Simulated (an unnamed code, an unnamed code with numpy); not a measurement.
# Band extrema and thermoelectric coefficients of BaTe, part 2 of 2

How do electrons and holes move in BaTe? Find the band edges, their curvature and the transport coefficients against doping.

unnamed code; DFT PBE, scalar-relativistic, plane waves, PseudoDojo norm-conserving pseudopotentials.

So far, gap on the ground-state mesh (eV): step 2 (a first look on a coarse mesh) 1.42; step 3 (relaxing cell and atoms, k-mesh 8×8×8, smearing width 0.02 eV) 1.65. The relaxed cell has a = 7.062 Å (conventional setting).

The database entry behind the starting cell differs from later determinations by our own check (about 2.5 % short), so it need not match the best structure at ambient conditions.

**6. Bands over the whole zone**

Transport needs the bands over the whole zone. They are solved at fixed density on 12×12×12 points, with empty bands.

Input file input.yaml:

```yaml
crystal:
  lattice:
    - [0.0, 3.5310258575, 3.5310258575]
    - [3.5310258575, 0.0, 3.5310258575]
    - [3.5310258575, 3.5310258575, 0.0]
  atoms:
    - { symbol: Ba, position: [0.0, 0.0, 0.0] }
    - { symbol: Te, position: [0.5, 0.5, 0.5] }
kpoints:
  mp_grid: { grid: [8, 8, 8] }
  band_path:
    path:
      - [[0.0, 0.0, 0.0], [0.5, 0.0, 0.5], [0.625, 0.25, 0.625]]
      - [[0.375, 0.375, 0.75], [0.0, 0.0, 0.0], [0.5, 0.5, 0.5], [0.5, 0.25, 0.75], [0.5, 0.0, 0.5]]
    npoints: 8
hamiltonian:
  xc: pbe
  pseudopotentials: { kind: nc, accuracy: standard }
scf:
  occupations: { method: gaussian, width: 0.01 }
  n_extra_bands: 8
output:
  eigenvalues: true
  boltztrap: { nscf_kmesh: [12, 12, 12] }
checkpoint:
  read: start.run
  write: ck
  compress: false
  write_wavefunctions: false
  write_every: 100000
```

Started as:

```bash
dft run input.yaml --threads 4 --pin off --max-ram 9216MiB --backend cpu --events-out ev --progress --plain --runs-dir out
```

Numbers of over 12 decimals in the logs are rounded to 6 here.

Output:

```text
Warning: checkpoint.read: basis.xc_grid differs: saved 2, current 1 (points along each axis for each point of the dense box; where the key is left out runs that use forces, runs that use the stress, dielectric runs by a finite field, finite-displacement phonons, runs of phonons.displacement_patterns under a GGA or a meta-GGA, phonons by method: dfpt, dielectric runs by the response, runs on support functions, runs on [...]
[...]
Crystal: 2 atoms, lattice volume = 88.051 Å³
Basis set: ecut = 1120 eV, 7583 PW (Γ)
Bands: 21, of which v1, the nominal top of the filled ones, is band 13 counted from 1 (12 counted from 0)
Symmetry: 48 space group operations
[...]
k-points: 29 of 512
[...]
SCF iter   3: F=-3616.881777 eV  HF=-3616.881777 eV  |F-HF|=6.50e-11  |Δ(HF+E_count)|=  1.24e-10  Δρ=3.46e-7  dr2=9.98e-11  ethr=1.56e-12  ⟨swp⟩=1.0  Hψ=1527  notcnv=0
SCF 1 converged in 3 iterations: F = -3616.881777 eV  dr2 = 9.98e-11
NSCF: frozen V_eff on 50 k-points
[...]
SCF converged after 3 iterations
Free energy (F): -3616.881777 eV
[...]
Internal energy: -3616.881777 eV  (E = F + TS)
E sigma→0 (E₀):  -3616.881777 eV
Fermi energy:    7.085639 eV
[...]
--- Band table (eV; the first three rows and the last of 29) ---
  k-point 0: bands = [... 9 lower, -3.1805, 6.2582, 6.2582, 6.2582, 9.1278, 9.2811, 9.2811, 9.2811, ... 4 higher]
  k-point 1: bands = [... 9 lower, -3.0788, 5.7788, 6.0524, 6.0524, 9.2611, 9.4634, 9.4634, 9.7931, ... 4 higher]
  k-point 2: bands = [... 9 lower, -2.8429, 4.9782, 5.6607, 5.6607, 9.4095, 9.9526, 9.9526, 11.0069, ... 4 higher]
  k-point 28: bands = [... 9 lower, -2.8057, 5.0764, 5.3829, 5.3829, 9.7839, 9.7839, 11.0690, 11.3501, ... 4 higher]
```

It took 15 s on 4 threads of Arm Neoverse V1, shared host; peak memory 0.63 GiB.

Electronic bands along the path, in eV, zero at the Fermi level of the run; v1 is the highest filled band, c1 the lowest empty one:

| point | v3 | v2 | v1 | c1 | c2 | c3 | c4 |
| --- | --- | --- | --- | --- | --- | --- | --- |
| Γ | -0.83 | -0.83 | -0.83 | 2.04 | 2.19 | 2.19 | 2.19 |
| halfway | -2.24 | -1.10 | -1.10 | 1.36 | 2.91 | 3.15 | 3.72 |
| X | -1.89 | -1.18 | -1.18 | 0.83 | 3.64 | 3.77 | 4.73 |
| halfway | -1.87 | -1.47 | -1.29 | 1.12 | 3.94 | 4.14 | 4.62 |
| U | -2.00 | -1.82 | -1.53 | 1.81 | 4.12 | 4.31 | 4.33 |
| jump to K | -2.00 | -1.82 | -1.53 | 1.81 | 4.12 | 4.31 | 4.33 |
| halfway | -2.34 | -1.65 | -1.31 | 2.53 | 2.82 | 3.07 | 3.72 |
| Γ | -0.83 | -0.83 | -0.83 | 2.04 | 2.19 | 2.19 | 2.19 |
| halfway | -2.11 | -1.43 | -1.43 | 2.32 | 2.87 | 2.87 | 3.92 |
| L | -2.93 | -1.84 | -1.84 | 3.29 | 3.94 | 4.09 | 4.09 |
| halfway | -2.53 | -1.77 | -1.74 | 2.87 | 3.15 | 4.38 | 4.57 |
| W | -2.01 | -1.70 | -1.70 | 2.70 | 2.70 | 3.98 | 4.26 |
| halfway | -1.85 | -1.63 | -1.41 | 1.41 | 3.79 | 4.15 | 4.53 |
| X | -1.89 | -1.18 | -1.18 | 0.83 | 3.64 | 3.77 | 4.73 |

The electronic bands as a text plot (rows in eV, shown from -2.9 to 5.5 only):

```
    5.3 |+                  ++  +     ++       +     +
    4.9 |    +     ++++  ++                  ++       +  ++++++++
    4.6 |         +  ++++++   +++              +     ++++    ++++
    4.2 |       ++     ++++   ++ ++         +++ +++++++ +++++++
    3.9 |  ++        +++   +++              +   ++++     ++++++++
    3.5 |     ++  +++++    +++  +  ++      +   +    ++      +  ++
    3.2 | +  +++++          +++++++      +++ ++ +++++ +    +
    2.8 |+++++++              +++++++++++++ +  +     ++++++
    2.5 |  +++             +    ++++++   ++++++            +
    2.1 |++                        +++++++++                +
    1.8 |  +++            +
    1.4 |     ++         +                                   +
    1.1 |       +++    ++                                     ++
    0.7 |          ++++                                         +
    0.4 |
    0.0 |
   -0.3 |
   -0.7 |*                            **
   -1.0 | *********              *****  ***
   -1.4 |          *******    *******    ****                ****
   -1.7 |  **          **********          * ******************
   -2.1 |    *    *****   *      **         *           *****  **
   -2.4 |     ****         ******            **       **
   -2.8 |                                      *******
         Γ           X  U|K            Γ         L        W     X
```

On this path the gap is indirect, 1.65 eV, with the valence top at Γ and the conduction bottom at X. The least direct gap is 2.01 eV.

**7. Curvature at the band edges**

The curvature is taken from levels at small steps around each extremum, in 13 directions and at two step lengths.

input.yaml, the sections that differ from step 6:

```yaml
kpoints:
  mp_grid: { grid: [8, 8, 8] }
output:
  eigenvalues: true
  eigenstates:
    kpoints:
      - [0.0, -0.5, -0.5]
      - [0.0, -0.495504158, -0.495504158]
      - [0.004495842, -0.5, -0.495504158]
      - [0.004495842, -0.495504158, -0.5]
      - [0.00317904, -0.49682096, -0.49364192]
      - [-0.00317904, -0.49682096, -0.5]
      - [0.00317904, -0.49364192, -0.49682096]
      - [-0.00317904, -0.5, -0.49682096]
      [... 98 more points cut here ...]
# crystal, hamiltonian, scf, checkpoint: as in step 6
```

Output:

```text
[...]
Crystal: 2 atoms, lattice volume = 88.051 Å³
Basis set: ecut = 1120 eV, 7583 PW (Γ)
Bands: 21, of which v1, the nominal top of the filled ones, is band 13 counted from 1 (12 counted from 0)
Symmetry: 48 space group operations
[...]
k-points: 29 of 512
[...]
SCF iter   3: F=-3616.881777 eV  HF=-3616.881777 eV  |F-HF|=6.50e-11  |Δ(HF+E_count)|=  1.24e-10  Δρ=3.46e-7  dr2=9.98e-11  ethr=1.56e-12  ⟨swp⟩=1.0  Hψ=1527  notcnv=0
SCF 1 converged in 3 iterations: F = -3616.881777 eV  dr2 = 9.98e-11
[...]
SCF converged after 3 iterations
Free energy (F): -3616.881777 eV
[...]
Internal energy: -3616.881777 eV  (E = F + TS)
E sigma→0 (E₀):  -3616.881777 eV
Fermi energy:    7.085639 eV
[...]
--- Band table (eV; the first three rows and the last of 29) ---
  k-point 0: bands = [... 9 lower, -3.1805, 6.2582, 6.2582, 6.2582, 9.1278, 9.2811, 9.2811, 9.2811, ... 4 higher]
  k-point 1: bands = [... 9 lower, -3.0788, 5.7788, 6.0524, 6.0524, 9.2611, 9.4634, 9.4634, 9.7931, ... 4 higher]
  k-point 2: bands = [... 9 lower, -2.8429, 4.9782, 5.6607, 5.6607, 9.4095, 9.9526, 9.9526, 11.0069, ... 4 higher]
  k-point 28: bands = [... 9 lower, -2.8057, 5.0764, 5.3829, 5.3829, 9.7839, 9.7839, 11.0690, 11.3501, ... 4 higher]
```

Run time: 17 s. Hardware: 4 threads; peak memory 0.75 GiB; 67 s of CPU time.

Numbers from this step:

```yaml
gap: 1.655 eV
least_direct_gap_at_the_extrema: 2.010 eV
```

Principal masses from central differences at 0.008 and 0.03 1/Å; none where several bands meet, where no mass tensor could be fitted or where the gap at the point is too small for a parabola. Band extrema:

| band | point | k1 | k2 | k3 | valleys in the zone | degeneracy | E - E_VBM (eV) | direct gap there (eV) | m1 (m_e) | m2 (m_e) | m3 (m_e) | DOS mass of one valley (m_e) | conductivity mass (m_e) | non-parabolicity (1/eV) |
| --- | --- | --- | --- | --- | --- | --- | --- | --- | --- | --- | --- | --- | --- | --- |
| conduction | X | 0 | -0.5 | -0.5 | 3 | 1 | 1.655 | 2.01 | 0.282 | 0.282 | 1.33 | 0.473 | 0.382 | - |
| valence | Γ | 0 | 0 | 0 | 1 | 3 | 0 | 2.87 | - | - | - | - | - | - |

Cartesian directions of the cell. Directional masses, by row:

| band | point | branch from the edge | offset from the edge (eV) | m along 100 (m_e) | m along 010 (m_e) | m along 001 (m_e) | m along 110 (m_e) | m along 101 (m_e) | m along 011 (m_e) | m along 111 (m_e) |
| --- | --- | --- | --- | --- | --- | --- | --- | --- | --- | --- |
| conduction | X | 1 | 0 | 1.33 | 0.282 | 0.282 | 0.465 | 0.465 | 0.282 | 0.382 |
| valence | Γ | 1 | 0 | 1.34 | 1.34 | 1.34 | 1.34 | 1.34 | 1.34 | 0.596 |
| valence | Γ | 2 | 0 | 1.34 | 1.34 | 1.34 | 0.467 | 0.467 | 0.467 | 0.596 |
| valence | Γ | 3 | 0 | 0.163 | 0.163 | 0.163 | 0.211 | 0.211 | 0.211 | 0.234 |

The band alignment (eV, zero at the valence-band maximum):

|  | energy (eV) |
| --- | --- |
| conduction X | 1.66 |
| valence Γ | 0.00 |
| valence Γ | 0.00 |
| valence Γ | 0.00 |

The refined gap is 1.655 eV, within a few meV of the value on the ground-state mesh. The valence top is threefold here, which spin–orbit coupling would split.

**8. Boltzmann transport at constant relaxation time**

The bands are interpolated by star functions and summed on a fine mesh. With rigid bands and one relaxation time τ, the Seebeck coefficient is free of τ and the conductivities scale with it.

This step: DFT PBE, scalar-relativistic, plane waves, PseudoDojo norm-conserving pseudopotentials (unnamed code with numpy post-processing).

This step gave:

| Item | Value |
| --- | --- |
| hole density-of-states mass at 300 K | 1.39 m_e, all valleys |
| electron density-of-states mass at 300 K | 0.952 m_e, all valleys; rough where light |
| gap used | 1.655 eV |

Rigid bands, constant relaxation time; rows that the mesh does not resolve are left out; x, y and z agree. Transport, by row, the first 40 of 48 rows:

| T (K) | doping (cm^-3, + holes) | mu - E_VBM (eV) | S x (uV/K) | sigma/tau x (1/(Ω m s)) | kappa_e/tau x (W/(m K s)) | S² sigma/tau x (W/(m K² s)) | R_H, B along z (cm³/C) | Lorenz number (1e-8 V²/K²) | conductivity mass (m_e) | minority/majority carriers | mean S with tau ~ 1/DOS (uV/K) |
| --- | --- | --- | --- | --- | --- | --- | --- | --- | --- | --- | --- |
| 300 | -1.00e21 | 1.992 | -33.4 | 6.26e19 | 4.46e14 | 6.98e10 | -0.00546 | 2.38 | 0.45 | 1.40e-35 | -21.4 |
| 300 | -3.00e20 | 1.811 | -67.4 | 1.95e19 | 1.34e14 | 8.83e10 | -0.0183 | 2.3 | 0.434 | 5.10e-32 | -41.7 |
| 300 | -1.00e20 | 1.726 | -122.4 | 6.79e18 | 4.25e13 | 1.02e11 | -0.0551 | 2.09 | 0.415 | 4.10e-30 | -86.8 |
| 300 | -3.00e19 | 1.672 | -207.1 | 2.08e18 | 1.21e13 | 8.94e10 | -0.183 | 1.94 | 0.406 | 1.10e-28 | -163.3 |
| 300 | -1.00e19 | 1.637 | -295.2 | 7.00e17 | 3.96e12 | 6.10e10 | -0.551 | 1.89 | 0.402 | 1.30e-27 | -246.7 |
| 300 | -3.00e18 | 1.603 | -396.4 | 2.11e17 | 1.18e12 | 3.31e10 | -1.84 | 1.87 | 0.401 | 1.60e-26 | -345.9 |
| 300 | -1.00e18 | 1.574 | -490.3 | 7.04e16 | 3.93e11 | 1.69e10 | -5.51 | 1.86 | 0.4 | 1.50e-25 | -439.2 |
| 300 | -1.00e17 | 1.514 | -688.4 | 7.04e15 | 3.93e10 | 3.34e9 | -55.1 | 1.86 | 0.4 | 1.50e-23 | -637 |
| 300 | 1.00e17 | 0.1556 | 750.6 | 4.13e15 | 2.55e10 | 2.33e9 | 71.1 | 2.05 | 0.682 | 1.50e-23 | 674.1 |
| 300 | 1.00e18 | 0.0959 | 552.4 | 4.13e16 | 2.55e11 | 1.26e10 | 7.11 | 2.05 | 0.682 | 1.50e-25 | 476.1 |
| 300 | 3.00e18 | 0.0671 | 458.4 | 1.24e17 | 7.64e11 | 2.60e10 | 2.37 | 2.06 | 0.683 | 1.60e-26 | 382.4 |
| 300 | 1.00e19 | 0.0347 | 356.7 | 4.11e17 | 2.54e12 | 5.23e10 | 0.708 | 2.06 | 0.685 | 1.40e-27 | 281.8 |
| 300 | 3.00e19 | 0.0028 | 267.6 | 1.22e18 | 7.60e12 | 8.75e10 | 0.233 | 2.07 | 0.692 | 1.40e-28 | 195.8 |
| 300 | 1.00e20 | -0.0393 | 179.4 | 3.97e18 | 2.50e13 | 1.28e11 | 0.068 | 2.1 | 0.71 | 8.00e-30 | 118.2 |
| 300 | 3.00e20 | -0.0939 | 112.2 | 1.14e19 | 7.41e13 | 1.44e11 | 0.0213 | 2.16 | 0.738 | 3.20e-31 | 69.1 |
| 300 | 1.00e21 | -0.1947 | 59 | 3.50e19 | 2.47e14 | 1.22e11 | 0.00568 | 2.36 | 0.806 | 2.00e-33 | 21.1 |
| 600 | -1.00e21 | 1.987 | -63.9 | 6.21e19 | 8.35e14 | 2.54e11 | -0.00547 | 2.24 | 0.454 | 3.00e-18 | -41.4 |
| 600 | -3.00e20 | 1.797 | -124.3 | 1.93e19 | 2.45e14 | 2.98e11 | -0.0183 | 2.12 | 0.438 | 4.00e-16 | -86.8 |
| 600 | -1.00e20 | 1.697 | -199.1 | 6.60e18 | 7.85e13 | 2.62e11 | -0.0551 | 1.98 | 0.427 | 8.30e-15 | -153.6 |
| 600 | -3.00e19 | 1.618 | -294.7 | 2.00e18 | 2.30e13 | 1.74e11 | -0.184 | 1.91 | 0.422 | 1.30e-13 | -245.5 |
| 600 | -1.00e19 | 1.556 | -386.9 | 6.71e17 | 7.61e12 | 1.00e11 | -0.551 | 1.89 | 0.42 | 1.20e-12 | -336.3 |
| 600 | -3.00e18 | 1.493 | -489.8 | 2.02e17 | 2.28e12 | 4.84e10 | -1.84 | 1.88 | 0.419 | 1.40e-11 | -438.6 |
| 600 | -1.00e18 | 1.435 | -584.2 | 6.72e16 | 7.58e11 | 2.30e10 | -5.51 | 1.88 | 0.419 | 1.30e-10 | -532.9 |
| 600 | -1.00e17 | 1.316 | -782.5 | 6.73e15 | 7.58e10 | 4.12e9 | -55.1 | 1.88 | 0.419 | 1.30e-8 | -731.1 |
| 600 | 1.00e17 | 0.3772 | 862.2 | 3.76e15 | 4.61e10 | 2.79e9 | 65.1 | 2.04 | 0.75 | 1.30e-8 | 784.1 |
| 600 | 1.00e18 | 0.258 | 663.8 | 3.76e16 | 4.61e11 | 1.66e10 | 6.51 | 2.04 | 0.75 | 1.30e-10 | 585.8 |
| 600 | 3.00e18 | 0.201 | 569.3 | 1.13e17 | 1.38e12 | 3.65e10 | 2.17 | 2.04 | 0.751 | 1.40e-11 | 491.4 |
| 600 | 1.00e19 | 0.1381 | 466.1 | 3.75e17 | 4.60e12 | 8.15e10 | 0.65 | 2.05 | 0.752 | 1.30e-12 | 388.6 |
| 600 | 3.00e19 | 0.0794 | 373 | 1.12e18 | 1.38e13 | 1.56e11 | 0.216 | 2.05 | 0.754 | 1.40e-13 | 296.5 |
| 600 | 1.00e20 | 0.0106 | 274.4 | 3.69e18 | 4.60e13 | 2.78e11 | 0.0638 | 2.07 | 0.763 | 1.10e-14 | 200.9 |
| 600 | 3.00e20 | -0.0632 | 191.9 | 1.08e19 | 1.38e14 | 3.97e11 | 0.0206 | 2.14 | 0.785 | 8.70e-16 | 123.5 |
| 600 | 1.00e21 | -0.1735 | 120.5 | 3.30e19 | 4.58e14 | 4.80e11 | 0.0058 | 2.31 | 0.853 | 3.10e-17 | 51.2 |
| 900 | -1.00e21 | 1.976 | -90.9 | 6.13e19 | 1.16e15 | 5.06e11 | -0.00548 | 2.11 | 0.46 | 2.80e-12 | -59.9 |
| 900 | -3.00e20 | 1.771 | -166.5 | 1.90e19 | 3.41e14 | 5.28e11 | -0.0183 | 1.99 | 0.444 | 1.30e-10 | -123.9 |
| 900 | -1.00e20 | 1.651 | -249.6 | 6.46e18 | 1.11e14 | 4.03e11 | -0.055 | 1.91 | 0.436 | 1.90e-9 | -201.2 |
| 900 | -3.00e19 | 1.544 | -348.8 | 1.95e18 | 3.30e13 | 2.38e11 | -0.184 | 1.88 | 0.433 | 2.50e-8 | -298 |
| 900 | -1.00e19 | 1.455 | -442.1 | 6.53e17 | 1.10e13 | 1.28e11 | -0.551 | 1.87 | 0.432 | 2.30e-7 | -390.6 |
| 900 | -3.00e18 | 1.361 | -545.4 | 1.96e17 | 3.29e12 | 5.83e10 | -1.84 | 1.87 | 0.431 | 2.60e-6 | -493.6 |
| 900 | -1.00e18 | 1.275 | -639.9 | 6.53e16 | 1.10e12 | 2.68e10 | -5.51 | 1.87 | 0.431 | 2.40e-5 | -588 |
| 900 | -1.00e17 | 1.097 | -835.3 | 6.56e15 | 1.48e11 | 4.57e9 | -54.8 | 2.51 | 0.431 | 0.0024 | -785.1 |

Mean of the diagonal. Table of Seebeck coefficient by p-type doping:

| p-type doping (cm^-3) | 300 K (μV/K) | 600 K (μV/K) | 900 K (μV/K) |
| --- | --- | --- | --- |
| 1.0e17 | 751 | 862 | 922 |
| 1.0e18 | 552 | 664 | 734 |
| 3.0e18 | 458 | 569 | 640 |
| 1.0e19 | 357 | 466 | 536 |
| 3.0e19 | 268 | 373 | 442 |
| 1.0e20 | 179 | 274 | 342 |
| 3.0e20 | 112 | 192 | 254 |
| 1.0e21 | 59 | 120 | 171 |

Table of density of states by energy, zero at the valence-band maximum; read off at these points:

| energy (eV) | density of states (states/eV/cell) |
| --- | --- |
| -1.50 | 3.04 |
| -1.40 | 2.42 |
| -1.30 | 1.9 |
| -1.20 | 1.52 |
| -1.10 | 1.33 |
| -1.00 | 4.02 |
| -0.94 | 14.4 |
| -0.90 | 9.83 |
| -0.86 | 9.90 |
| -0.80 | 6.05 |
| -0.70 | 5.08 |
| -0.60 | 4.22 |
| -0.50 | 3.46 |
| -0.40 | 2.94 |
| -0.30 | 1.42 |
| -0.20 | 0.766 |
| -0.10 | 0.499 |
| 0.00 | 0.023 |
| 0.10 | 0 |
| 0.20 | 0 |
| 0.30 | 0 |
| 0.40 | 0 |
| 0.50 | 0 |
| 0.60 | 0 |
| 0.70 | 0 |
| 0.80 | 0 |
| 0.90 | 0 |
| 1.00 | 0 |
| 1.10 | 0 |
| 1.20 | 0 |
| 1.30 | 0 |
| 1.40 | 0 |
| 1.50 | 0 |
| 1.60 | 0 |
| 1.70 | 0.122 |
| 1.80 | 0.254 |
| 1.90 | 0.342 |
| 2.00 | 0.427 |
| 2.10 | 0.527 |
| 2.20 | 0.616 |
| 2.30 | 0.584 |
| 2.40 | 0.778 |
| 2.50 | 0.783 |
| 2.60 | 0.831 |
| 2.70 | 1.2 |
| 2.80 | 1.18 |
| 2.90 | 1.03 |
| 3.00 | 1.65 |
| 3.10 | 1.63 |

Settings: bands on 12×12×12 points, 491 star functions (5 a point), sums on 77×77×77; no shift of the gap.

The thermal density-of-states mass of electrons, 0.95 mₑ, agrees with 0.98 mₑ from the curvature and the valley count.

**9. What came out**

| Item | Value |
| --- | --- |
| gap | 1.655 eV, indirect |
| valence-band maximum | Γ |
| conduction-band minimum | X |
| electron masses (mₑ) | 0.282, 0.282, 1.33 |
| electron valleys | 3 |
| hole masses along [100], from the top branch down (mₑ) | 1.34, 1.34, 0.163 |
| hole masses along [111], from the top branch down (mₑ) | 0.596, 0.596, 0.234 |
| Seebeck coefficient at 300 K, n-type 1e19 cm⁻³ (x, y, z) | -295, -295, -295 µV/K |
| Seebeck coefficient at 300 K, p-type 1e19 cm⁻³ (x, y, z) | 357, 357, 357 µV/K |

**Reading.** BaTe has an indirect gap of 1.66 eV at this level, from Γ to X, with conductivity masses of 0.38 mₑ (from the curvature) for electrons and 0.68 mₑ (thermal average) for holes. The conduction valley is strongly anisotropic: its heaviest mass is 4.7 times its lightest. The valence top is 3-fold degenerate, so holes have several branches whose masses depend on direction. Spin–orbit coupling, left out here, would split a branch off, which lowers the hole density of states and the p-type Seebeck coefficient. At 1e20 cm⁻³ and 300 K the power factor over τ is larger for holes, by a factor of 1.3; equal relaxation times are assumed, which favours heavy bands. Between 1e17 and 1e18 cm⁻³ the Seebeck coefficient of holes falls by 198 µV/K, the (k/e) ln 10 = 198 µV/K a decade of a non-degenerate gas. Semilocal functionals usually give gaps that are too small, and light masses that are too light along with them. Spin–orbit coupling is left out, which can shift and split bands of the heavier elements.

[Launcher and loader lines and one remark on files are left out of these logs.]

[Logs are printed without paths, hosts, clocks, repeated set-up lines and the standing remarks that a program may print on its own settings, such as how far it seeks lower states.]

[Hosts, paths, dates, database ids (printed as entryN), source tags and the programs' standing remarks are cut or masked in the printed files.]
